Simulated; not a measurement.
# Starting-point dependence of the GW gap of InP (F-43m), part 2 of 2

Aim: G0W0 for InP (F-43m) on several starting functionals, at one mesh, band count and screening cutoff.

G0W0 on several functionals, plane waves, PAW. Known limits of the many-body steps: not at the basis limit; no spin-orbit coupling; coarse k mesh.

So far. Step 2 (G0W0 on LDA): The gap on the mesh goes from 0.46 eV to 1.07 eV, a correction of +0.61 eV. Between the two edge states, bare exchange in place of the xc potential would open the gap by 5.11 eV, and correlation takes back 4.50 eV. Step 3 (G0W0 on PBE): Against the run with 8×8×8 mesh, 453 empty bands, screening to 250 eV, hard PAW files on LDA, the gap moves by +0.13 eV, while the start moved by +0.23 eV.

In doubt: masses and optical values from hybrid runs of this build are listed as unsure (steps 4, 5), which bears on the screening that GW takes from such a start.

## (4) G0W0 on HSE06

This step: G0W0 on HSE06, plane waves, PAW.

The input, input.yaml:

```yaml
crystal:
  lattice:
    - [0.0, 2.93435, 2.93435]
    - [2.93435, 0.0, 2.93435]
    - [2.93435, 2.93435, 0.0]
  atoms:
    - { symbol: In, position: [0.0, 0.0, 0.0] }
    - { symbol: P, position: [0.25, 0.25, 0.25] }
kpoints:
  mp_grid: { grid: [8, 8, 8] }
hamiltonian:
  xc: hse06
  pseudopotentials: { kind: paw, source: dft }
scf:
  occupations: { method: fixed }
gw:
  n_empty_bands: 453
  ecut_chi: 250
  qp_bands: [v2, c2]
  qp_kpoints: band_edges
  screening: { model: contour_deformation }
```

The run is started by

```bash
> dft run input.yaml --threads 3 --pin off --max-ram 92160MiB --backend cuda --events-out ev --progress --plain --runs-dir out --devices 1 --max-vram 13GiB
```

Numbers of over 12 decimals in the logs are rounded to 6 here.

Output:

```text
GPUs: using 1 of 1 available (devices: 1).
[...]
davidson cushion auto → on  (no smearing: the cushion is to keep the highest requested band from converging to the state above it; pin scf.eigensolver.cushion to override)
[...]
GPU FFT provider: cuFFT
GPU libraries: cuBLAS 13.8.2, cuFFT 12.4.0, cuSOLVER 12.3.4
Crystal: 2 atoms, lattice volume = 50.532 Å³
Basis set: ecut = 710 eV, 2109 PW (Γ)
[...]
1    14      9.9244    -9.7263    -3.7107   -13.2471  0.7962     9.7349     9.7345  root
     1    15     12.5982    -7.2542    -4.2264   -11.3004  0.7870    12.4185    12.4180  root
[...]
28    12      4.3237   -15.3213     1.9958   -13.0197  0.7486     4.0156     4.0178  root
    28    13      4.4031   -14.7140     1.8644   -12.5286  0.7525     4.0798     4.0821  root
    28    14     12.5754    -6.6751    -4.1412   -10.5875  0.7838    12.3475    12.3466  root
    28    15     12.9218    -8.7745    -4.7961   -13.4167  0.7621    12.7683    12.7678  root
[key lines of the parts left out:]
Free energy (F): -9727.854175 eV
Fermi energy:    7.538646 eV
```

Run time: 4.7 min. Hardware: 1 × NVIDIA H100 80GB HBM3 (shared by 6 runs) with 3 threads of AMD EPYC 7R13 (Zen 3), shared host; peak memory 7.4 GiB; 8.5 min of CPU time.

This step gave:

```
bands summed                                 : 466
RPA ε∞ on this mesh (eigenvalues)            : 8.119, 8.119, 8.119
plane waves in the screening matrix          : 459
G0W0 gap on the mesh                         : 1.613 eV
k of the valence top                         : 0, 0, 0
k of the conduction bottom                   : 0, 0, 0
starting gap on the mesh                     : 1.465 eV
least direct G0W0 gap on the computed points : 1.613 eV
```

Against the run with 8×8×8 mesh, 453 empty bands, screening to 250 eV, hard PAW files on PBE, the gap moves by +0.42 eV, while the start moved by +0.77 eV.

## (5) G0W0 on PBE0

This step: G0W0 on PBE0, plane waves, PAW.

Changes to input.yaml since step 4:

```diff
@@ -11,3 +11,3 @@
 hamiltonian:
-  xc: hse06
+  xc: pbe0
   pseudopotentials: { kind: paw, source: dft }
```

Output:

```text
GPUs: using 1 of 1 available (devices: 1).
[...]
GPU FFT provider: cuFFT
GPU libraries: cuBLAS 13.8.2, cuFFT 12.4.0, cuSOLVER 12.3.4
Crystal: 2 atoms, lattice volume = 50.532 Å³
Basis set: ecut = 710 eV, 2109 PW (Γ)
Bands: 17, of which v1, the nominal top of the filled ones, is band 13 counted from 1 (12 counted from 0)
Symmetry: 24 space group operations
[...]
k-points: 29 of 512 (time reversal used)
[...]
1    14     10.2114    -9.6713    -3.6680   -12.9446  0.8105     9.8179     9.8167  root
     1    15     12.9446    -7.2312    -4.1201   -10.9365  0.8031    12.5317    12.5298  root
[...]
28    12      3.9173   -15.3303     1.8569   -13.4314  0.7699     3.8753     3.8753  root
    28    13      3.9973   -14.7306     1.7319   -12.9460  0.7731     3.9446     3.9447  root
    28    14     12.9268    -6.6522    -4.0248   -10.2108  0.8006    12.4632    12.4606  root
    28    15     13.3023    -8.7640    -4.6669   -13.0297  0.7816    12.9034    12.9011  root
[key lines of the parts left out:]
Free energy (F): -9727.329016 eV
Fermi energy:    7.213787 eV
```

It took 4.7 min on 1 × NVIDIA H100 80GB HBM3 (shared by 6 runs) with 3 threads; peak memory 7.3 GiB; 8.9 min of CPU time.

Numbers from this step:

| Quantity | Value |
| --- | --- |
| bands summed | 466 |
| RPA ε∞ on this mesh (eigenvalues) | 6.927, 6.927, 6.927 |
| plane waves in the screening matrix | 459 |
| G0W0 gap on the mesh | 1.773 eV |
| k of the valence top | 0, 0, 0 |
| k of the conduction bottom | 0, 0, 0 |
| starting gap on the mesh | 2.050 eV |
| least direct G0W0 gap on the computed points | 1.773 eV |

Against the run with 8×8×8 mesh, 453 empty bands, screening to 250 eV, hard PAW files on HSE06, the gap moves by +0.16 eV, while the start moved by +0.59 eV.

## (6) The starts together

All on the 8×8×8 mesh with 453 empty bands and screening to 250 eV. Times are wall times on 1 × NVIDIA H100 80GB HBM3 (shared by 6 runs) with 3 threads of AMD EPYC 7R13 (Zen 3), shared host, good to a factor of about two.

| start | starting gap (eV) | shift (eV) | G0W0 gap (eV) | RPA ε∞ (harmonic mean) | Z (valence, conduction) | time |
| --- | --- | --- | --- | --- | --- | --- |
| LDA | 0.46 | +0.61 | 1.07 | 24.86 | 0.73, 0.75 | 3 min |
| PBE | 0.69 | +0.50 | 1.20 | 14.26 | 0.74, 0.77 | 2.6 min |
| HSE06 | 1.46 | +0.15 | 1.61 | 8.12 | 0.78, 0.80 | 4.7 min |
| PBE0 | 2.05 | −0.28 | 1.77 | 6.93 | 0.80, 0.82 | 4.7 min |

The parts of the quasiparticle energy at the two band edges (eV; QP = start + Σx + Σc − Vxc):

| run | edge | start | Σx | Σc | Vxc | Z | QP |
| --- | --- | --- | --- | --- | --- | --- | --- |
| LDA | valence top | 7.70 | -16.53 | 0.85 | -15.29 | 0.73 | 7.30 |
| LDA | conduction bottom | 8.16 | -10.77 | -3.65 | -14.63 | 0.75 | 8.37 |
| PBE | valence top | 7.95 | -16.58 | 0.94 | -15.07 | 0.74 | 7.39 |
| PBE | conduction bottom | 8.64 | -10.52 | -3.63 | -14.08 | 0.77 | 8.58 |
| HSE06 | valence top | 7.54 | -16.61 | 0.88 | -15.37 | 0.78 | 7.18 |
| HSE06 | conduction bottom | 9.00 | -9.95 | -3.67 | -13.42 | 0.80 | 8.79 |
| PBE0 | valence top | 7.21 | -16.63 | 0.82 | -15.69 | 0.80 | 7.10 |
| PBE0 | conduction bottom | 9.26 | -9.91 | -3.63 | -13.14 | 0.82 | 8.87 |

For a hybrid start, Vxc holds its share of exact exchange.

## (7) Results

```yaml
g0w0_lda: 1.07 eV (start 0.46 eV)
g0w0_pbe: 1.20 eV (start 0.69 eV)
g0w0_hse06: 1.61 eV (start 1.46 eV)
g0w0_pbe0: 1.77 eV (start 2.05 eV)
known_limits: not at the basis limit; no spin-orbit coupling; coarse k mesh
```

In words: The starting gaps span 1.59 eV and the G0W0 gaps 0.70 eV. Between LDA and PBE0, 0.70 eV of the 1.59 eV survives, 44 %. On PBE0 the correction is negative: that start lies above its own G0W0 value. The smallest correction, +0.15 eV, is on HSE06, the start nearest to reproducing itself. Bands and cutoff are finite, so the gap is not at the basis limit. The miss can reach some tenths of an eV and take either sign; the mesh is an error of its own. The 8×8×8 mesh is coarse for this cell (its supercell is 33 Å along the shortest edge). The RPA ε∞ on it, from the LDA start, is 24.86; such meshes misread the long-range screening, most where the gap is narrow. The program warns that the mesh is coarse for exact exchange, which bears on the hybrid start's gap. The many-body steps are scalar-relativistic: spin-orbit coupling is not in them. The program marks a band-edge row as in doubt, so the gap is less sure than its digits.

[Paths, hosts, dates, memory and timing lines, banners, echoed tables and standing remarks are left out of the program output.]

[Logs are printed without paths, hosts, clocks, repeated set-up lines and the standing remarks that a program may print on its own settings, such as how far it seeks lower states.]

[Runs of the session that timed out or met a known fault of the program may be left out.]

[Cells called generated may have been cut or substituted from an entry of the Crystallography Open Database or the Materials Project.]

[Hosts, paths, dates, database ids (printed as entryN), source tags and the programs' standing remarks are cut or masked in the printed files.]
